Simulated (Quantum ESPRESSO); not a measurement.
# LiC: band edges, effective masses and transport, part 2 of 7

Wanted: the gap, valleys, effective masses and constant-relaxation-time transport of LiC.

Quantum ESPRESSO 7.5; DFT PBEsol, scalar-relativistic, plane waves, PseudoDojo stringent norm-conserving pseudopotentials.

So far, gap on the ground-state mesh (eV): step 2 (a first look on a coarse mesh) 3.47.

### 3. Ground state

The self-consistent density of the unstrained cell, on which its band runs build.

scf.in

```
 &control
    calculation='scf',
    prefix='x',
    outdir='./tmp',
    pseudo_dir='./pseudo',
    tprnfor=.true.,
    tstress=.true.,
 /
 &system
    ibrav=0,
    nat=4,
    ntyp=2,
    ecutwfc=96.0,
    occupations='fixed',
    nbnd=9,
 /
 &electrons
    conv_thr=1.0d-12,
    mixing_beta=0.7,
    electron_maxstep=100,
 /
ATOMIC_SPECIES
 Li      6.9400  Li.upf
 C      12.0110  C.upf
CELL_PARAMETERS angstrom
    -1.826000000    2.415600000    2.717200000
     1.826000000   -2.415600000    2.717200000
     1.826000000    2.415600000   -2.717200000
ATOMIC_POSITIONS crystal
 Li     0.736000000   0.236000000   0.500000000
 Li     0.264000000   0.764000000   0.500000000
 C      0.126900000   0.000000000   0.126900000
 C      0.873100000   0.000000000   0.873100000
K_POINTS automatic
 8 8 8 0 0 0
```

Started as:

```console
$ OMP_NUM_THREADS=1 mpirun -n 4 pw.x -nk 4 -in scf.in > scf.out
```

Output:

```text
[banner, memory and clock lines left out]
Program PWSCF v.7.5

     Message from routine setup:
     using ibrav=0 with symmetry is DISCOURAGED, use correct ibrav instead

     G-vector sticks info

     bravais-lattice index     =            0
     lattice parameter (alat)  =       7.6883  a.u.
     unit-cell volume          =     323.5221 (a.u.)^3
     number of atoms/cell      =            4
     number of atomic types    =            2
     number of electrons       =        14.00
     number of Kohn-Sham states=            9
     kinetic-energy cutoff     =      96.0000  Ry
     charge density cutoff     =     384.0000  Ry
     scf convergence threshold =      1.0E-12
     mixing beta               =       0.7000
     number of iterations used =            8  plain     mixing
     Exchange-correlation= PBESOL
                           (   1   4  10   8   0   0   0)

     celldm(1)=   7.688324  celldm(2)=   0.000000  celldm(3)=   0.000000
     celldm(4)=   0.000000  celldm(5)=   0.000000  celldm(6)=   0.000000

     crystal axes: (cart. coord. in units of alat)
               a(1) = (  -0.448816   0.593734   0.667865 )
               a(2) = (   0.448816  -0.593734   0.667865 )
               a(3) = (   0.448816   0.593734  -0.667865 )

     reciprocal axes: (cart. coord. in units 2 pi/alat)
               b(1) = ( -0.000000  0.842127  0.748654 )
               b(2) = (  1.114043  0.000000  0.748654 )
               b(3) = (  1.114043  0.842127  0.000000 )

     PseudoPot. # 1 for Li read from file:
     ./pseudo/Li.upf
     Pseudo is Norm-conserving, Zval =  3.0
     Using radial grid of 1944 points,  4 beta functions with:
                l(1) =   0
                l(2) =   0
                l(3) =   1
                l(4) =   1

     PseudoPot. # 2 for C  read from file:
     ./pseudo/C.upf
     Pseudo is Norm-conserving + core correction, Zval =  4.0
     Using radial grid of 1248 points,  4 beta functions with:
                l(1) =   0
                l(2) =   0
                l(3) =   1
                l(4) =   1

     atomic species   valence    mass     pseudopotential
     Li                3.00     6.94000     Li( 1.00)
     C                 4.00    12.01100     C ( 1.00)

      8 Sym. Ops., with inversion, found

   Cartesian axes

     site n.     atom                  positions (alat units)
         1        Li     tau(   1) = (   0.0000000   0.5937344   0.3152324  )
         2        Li     tau(   2) = (   0.4488156   0.0000000   0.3526328  )
         3        C      tau(   3) = (   0.0000000   0.1506898  -0.0000000  )
         4        C      tau(   4) = (   0.0000000   1.0367791  -0.0000000  )

     number of k points=    95
                       cart. coord. in units 2pi/alat
        k(    1) = (   0.0000000   0.0000000   0.0000000), wk =   0.0039062
        k(    2) = (   0.1392554   0.1052659   0.0000000), wk =   0.0156250
        k(    3) = (   0.2785108   0.2105318   0.0000000), wk =   0.0156250
        k(    4) = (   0.4177662   0.3157978   0.0000000), wk =   0.0156250
        k(    5) = (  -0.5570216  -0.4210637   0.0000000), wk =   0.0078125
        k(    6) = (   0.1392554   0.0000000   0.0935818), wk =   0.0156250
        k(    7) = (   0.2785108   0.1052659   0.0935818), wk =   0.0312500
        k(    8) = (   0.4177662   0.2105318   0.0935818), wk =   0.0312500
        k(    9) = (   0.5570216   0.3157978   0.0935818), wk =   0.0312500
        k(   10) = (  -0.4177662  -0.4210637   0.0935818), wk =   0.0312500
        k(   11) = (  -0.2785108  -0.3157978   0.0935818), wk =   0.0312500
        k(   12) = (  -0.1392554  -0.2105318   0.0935818), wk =   0.0312500
        k(   13) = (   0.0000000  -0.1052659   0.0935818), wk =   0.0156250
        k(   14) = (   0.2785108   0.0000000   0.1871635), wk =   0.0156250
        k(   15) = (   0.4177662   0.1052659   0.1871635), wk =   0.0312500
        k(   16) = (   0.5570216   0.2105318   0.1871635), wk =   0.0312500
[...]
k(   88) = (  -0.5570216   0.0000000   0.0000000), wk =   0.0078125
        k(   89) = (   0.0000000   0.0000000   0.5614905), wk =   0.0078125
        k(   90) = (  -1.1140432  -0.1052659  -0.0935818), wk =   0.0156250
        k(   91) = (  -0.9747878   0.0000000  -0.0935818), wk =   0.0156250
        k(   92) = (   0.0000000   0.6315955   0.0000000), wk =   0.0078125
        k(   93) = (  -0.9747878  -0.1052659   0.0000000), wk =   0.0156250
        k(   94) = (  -0.8355324   0.0000000   0.0000000), wk =   0.0078125
        k(   95) = (  -1.1140432  -0.8421273  -0.7486541), wk =   0.0039062

     Dense  grid:    41077 G-vectors     FFT dimensions: (  48,  48,  48)

     Initial potential from superposition of free atoms

     starting charge      13.9904, renormalised to      14.0000
     Starting wfcs are   12 randomized atomic wfcs

     per-process dynamical memory:    45.4 Mb

     Self-consistent Calculation

     iteration #  1     ecut=    96.00 Ry     beta= 0.70
     Davidson diagonalization with overlap
     ethr =  1.00E-02,  avg # of iterations =  2.2

     total energy              =     -52.85923442 Ry
     estimated scf accuracy    <       0.50152186 Ry

     iteration #  2     ecut=    96.00 Ry     beta= 0.70
     Davidson diagonalization with overlap
     ethr =  3.58E-03,  avg # of iterations =  2.0

     total energy              =     -52.99452803 Ry
     estimated scf accuracy    <       0.10670518 Ry

     iteration #  3     ecut=    96.00 Ry     beta= 0.70
     Davidson diagonalization with overlap
     ethr =  7.62E-04,  avg # of iterations =  2.0

     total energy              =     -53.01190363 Ry
     estimated scf accuracy    <       0.00141057 Ry

     iteration #  4     ecut=    96.00 Ry     beta= 0.70
     Davidson diagonalization with overlap
     ethr =  1.01E-05,  avg # of iterations =  4.0

     total energy              =     -53.01240766 Ry
     estimated scf accuracy    <       0.00040289 Ry

     iteration #  5     ecut=    96.00 Ry     beta= 0.70
     Davidson diagonalization with overlap
     ethr =  2.88E-06,  avg # of iterations =  2.3

     total energy              =     -53.01241610 Ry
     estimated scf accuracy    <       0.00004569 Ry

     iteration #  6     ecut=    96.00 Ry     beta= 0.70
     Davidson diagonalization with overlap
     ethr =  3.26E-07,  avg # of iterations =  2.9

     total energy              =     -53.01243328 Ry
     estimated scf accuracy    <       0.00001988 Ry

     iteration #  7     ecut=    96.00 Ry     beta= 0.70
     Davidson diagonalization with overlap
     ethr =  1.42E-07,  avg # of iterations =  2.0

[...]
-41.8205 -41.7879 -11.3239  -1.5285  -1.4109  -0.0651   0.1587   4.8642
     6.9705

          k = 0.4178 0.1053 0.1872 (  5132 PWs)   bands (ev):

   -41.8173 -41.7901 -11.2317  -1.8842  -1.4374  -0.2330   0.1222   4.8349
     6.6920

          k = 0.5570 0.2105 0.1872 (  5139 PWs)   bands (ev):

   -41.8144 -41.7924 -11.1671  -2.1337  -1.5933  -0.5731   0.4352   4.7653
     6.7619

          k = 0.6963 0.3158 0.1872 (  5142 PWs)   bands (ev):

[...]
k =-0.2785-0.4211 0.1872 (  5138 PWs)   bands (ev):

[...]
k =-0.1393-0.3158 0.1872 (  5132 PWs)   bands (ev):

[...]
k = 0.0000-0.2105 0.1872 (  5122 PWs)   bands (ev):

[...]
k = 0.1393-0.1053 0.1872 (  5132 PWs)   bands (ev):

[...]
k = 0.4178 0.0000 0.2807 (  5119 PWs)   bands (ev):

[...]
k = 0.5570 0.1053 0.2807 (  5139 PWs)   bands (ev):

[...]
k = 0.6963 0.2105 0.2807 (  5147 PWs)   bands (ev):

[...]
k = 0.8355 0.3158 0.2807 (  5138 PWs)   bands (ev):

[...]
k =-0.1393-0.4211 0.2807 (  5140 PWs)   bands (ev):

[...]
k = 0.0000-0.3158 0.2807 (  5132 PWs)   bands (ev):

[...]
k = 0.1393-0.2105 0.2807 (  5128 PWs)   bands (ev):

[...]
k = 0.2785-0.1053 0.2807 (  5126 PWs)   bands (ev):

[...]
k =-0.5570-0.0000-0.3743 (  5132 PWs)   bands (ev):

[...]
k =-0.4178 0.1053-0.3743 (  5139 PWs)   bands (ev):

[...]
k =-0.2785 0.2105-0.3743 (  5138 PWs)   bands (ev):

[...]
k =-0.1393 0.3158-0.3743 (  5139 PWs)   bands (ev):

[...]
k =-1.1140-0.4211-0.3743 (  5148 PWs)   bands (ev):

[...]
k =-0.2785-0.3158 0.2807 (  5139 PWs)   bands (ev):

[...]
k = 0.0000-0.1053 0.2807 (  5136 PWs)   bands (ev):

[...]
k = 0.0000-0.2105 0.3743 (  5147 PWs)   bands (ev):

[...]
k = 0.1393-0.1053 0.3743 (  5136 PWs)   bands (ev):

[...]
k =-1.1140-0.3158-0.2807 (  5149 PWs)   bands (ev):

[...]
k =-0.9748-0.2105-0.2807 (  5146 PWs)   bands (ev):

[...]
k =-0.8355-0.1053-0.2807 (  5152 PWs)   bands (ev):

[...]
k =-0.6963 0.0000-0.2807 (  5153 PWs)   bands (ev):

[...]
k = 0.0000 0.4211-0.1872 (  5152 PWs)   bands (ev):

[...]
k =-0.9748-0.3158-0.1872 (  5142 PWs)   bands (ev):

[...]
k =-0.8355-0.2105-0.1872 (  5148 PWs)   bands (ev):

[...]
k =-0.6963-0.1053-0.1872 (  5149 PWs)   bands (ev):

[...]
k =-0.5570 0.0000-0.1872 (  5151 PWs)   bands (ev):

[...]
k = 0.0000 0.3158-0.0936 (  5131 PWs)   bands (ev):

[...]
k = 0.1393 0.4211-0.0936 (  5151 PWs)   bands (ev):

[...]
k =-0.8355-0.3158-0.0936 (  5144 PWs)   bands (ev):

[...]
k =-0.6963-0.2105-0.0936 (  5154 PWs)   bands (ev):

[...]
k =-0.5570-0.1053-0.0936 (  5144 PWs)   bands (ev):

[...]
k =-0.4178 0.0000-0.0936 (  5127 PWs)   bands (ev):

[...]
k = 0.2785 0.4211 0.0000 (  5132 PWs)   bands (ev):

[...]
k =-0.6963-0.3158 0.0000 (  5145 PWs)   bands (ev):

[...]
k =-0.5570-0.2105 0.0000 (  5140 PWs)   bands (ev):

[...]
k =-0.4178-0.1053 0.0000 (  5129 PWs)   bands (ev):

[...]
k =-0.2785 0.0000 0.0000 (  5129 PWs)   bands (ev):

[...]
k = 0.5570 0.4211 0.3743 (  5152 PWs)   bands (ev):

[...]
k = 0.0000 0.0000 0.3743 (  5134 PWs)   bands (ev):

[...]
k = 0.0000-0.1053 0.4679 (  5146 PWs)   bands (ev):

[...]
k = 0.1393 0.0000 0.4679 (  5150 PWs)   bands (ev):

[...]
k =-1.1140-0.2105-0.1872 (  5158 PWs)   bands (ev):

[...]
k =-0.9748-0.1053-0.1872 (  5149 PWs)   bands (ev):

[...]
k =-0.8355 0.0000-0.1872 (  5153 PWs)   bands (ev):

[...]
k = 0.0000 0.5263-0.0936 (  5149 PWs)   bands (ev):

[...]
k =-0.9748-0.2105-0.0936 (  5133 PWs)   bands (ev):

[...]
k =-0.8355-0.1053-0.0936 (  5143 PWs)   bands (ev):

[...]
k =-0.6963 0.0000-0.0936 (  5145 PWs)   bands (ev):

[...]
k = 0.0000 0.4211 0.0000 (  5136 PWs)   bands (ev):

[...]
k = 0.1393 0.5263 0.0000 (  5152 PWs)   bands (ev):

[...]
k =-0.8355-0.2105 0.0000 (  5152 PWs)   bands (ev):

[...]
k =-0.6963-0.1053 0.0000 (  5152 PWs)   bands (ev):

[...]
k =-0.5570 0.0000 0.0000 (  5141 PWs)   bands (ev):

   -41.8174 -41.7895 -11.1744  -1.7987  -1.6356  -0.6588   0.1301   5.8889
     6.2462

          k = 0.0000 0.0000 0.5615 (  5146 PWs)   bands (ev):

   -41.8093 -41.7988 -11.2218  -2.7583  -1.4673  -0.2906   0.2045   7.7923
     8.1614

          k =-1.1140-0.1053-0.0936 (  5150 PWs)   bands (ev):

   -41.8102 -41.7978 -11.1989  -2.9453  -1.3531  -0.3378   0.1519   7.8646
     8.2769

          k =-0.9748 0.0000-0.0936 (  5154 PWs)   bands (ev):

   -41.8100 -41.7976 -11.1779  -2.8076  -1.3840  -0.6046   0.1216   7.8667
     7.9318

          k = 0.0000 0.6316 0.0000 (  5146 PWs)   bands (ev):

   -41.8125 -41.7956 -11.2166  -3.0352  -1.2342  -0.2647   0.3684   7.7877
     8.0118

          k =-0.9748-0.1053 0.0000 (  5143 PWs)   bands (ev):

   -41.8111 -41.7966 -11.1765  -2.8886  -1.2988  -0.6320   0.1863   7.5061
     8.3387

          k =-0.8355 0.0000 0.0000 (  5131 PWs)   bands (ev):

   -41.8119 -41.7952 -11.1445  -2.5903  -1.1890  -1.1490   0.1682   7.2789
     7.9512

          k =-1.1140-0.8421-0.7487 (  5160 PWs)   bands (ev):

   -41.8100 -41.7978 -11.1794  -2.9468  -1.3820  -0.3997  -0.0144   7.7993
     8.6937

     highest occupied, lowest unoccupied level (ev):     0.8299    4.2605

!    total energy              =     -53.01243604 Ry
     estimated scf accuracy    <          1.3E-13 Ry

     The total energy is the sum of the following terms:
     one-electron contribution =     -23.39841718 Ry
     hartree contribution      =      13.44292400 Ry
     xc contribution           =     -15.13229837 Ry
     ewald contribution        =     -27.92464449 Ry

     convergence has been achieved in  12 iterations

     Forces acting on atoms (cartesian axes, Ry/au):

     atom    1 type  1   force =     0.00000000   -0.00000000    0.00135755
     atom    2 type  1   force =    -0.00000000    0.00000000   -0.00135755
     atom    3 type  2   force =     0.00000000    0.11420865   -0.00000000
     atom    4 type  2   force =    -0.00000000   -0.11420865    0.00000000

     Total force =     0.161527     Total SCF correction =     0.000000

     Computing stress (Cartesian axis) and pressure

          total   stress  (Ry/bohr**3)                   (kbar)     P=       17.82
  -0.00014302   0.00000000   0.00000000          -21.04        0.00        0.00
   0.00000000   0.00067224   0.00000000            0.00       98.89        0.00
  -0.00000000   0.00000000  -0.00016588           -0.00        0.00      -24.40

     XML data file, charge density, pseudopotentials, collected wavefunctions
```

The job ended after 20 s (4 MPI ranks of Arm Neoverse V2, shared host; peak memory 0.1 GiB).

Numbers from this step:

- pressure: 1.782 GPa
- gap on the ground-state mesh: 3.431 eV

Force by atom:

```
atom  x (eV/Å)  y (eV/Å)  z (eV/Å)  size
 Li1      0.00      0.00      0.03  0.03
 Li2      0.00      0.00     -0.03  0.03
  C3      0.00      2.94      0.00  2.94
  C4      0.00     -2.94      0.00  2.94
```

At this level the gap is 3.43 eV on the k-mesh of the self-consistent run, which can miss the band edges.

[end of part 2 of 7]

[Launcher and loader lines and one remark on files are left out of these logs.]

[Logs are printed without paths, hosts, clocks, repeated set-up lines and the standing remarks that a program may print on its own settings, such as how far it seeks lower states.]

[Hosts, paths, dates, database ids (printed as entryN), source tags and the programs' standing remarks are cut or masked in the printed files.]
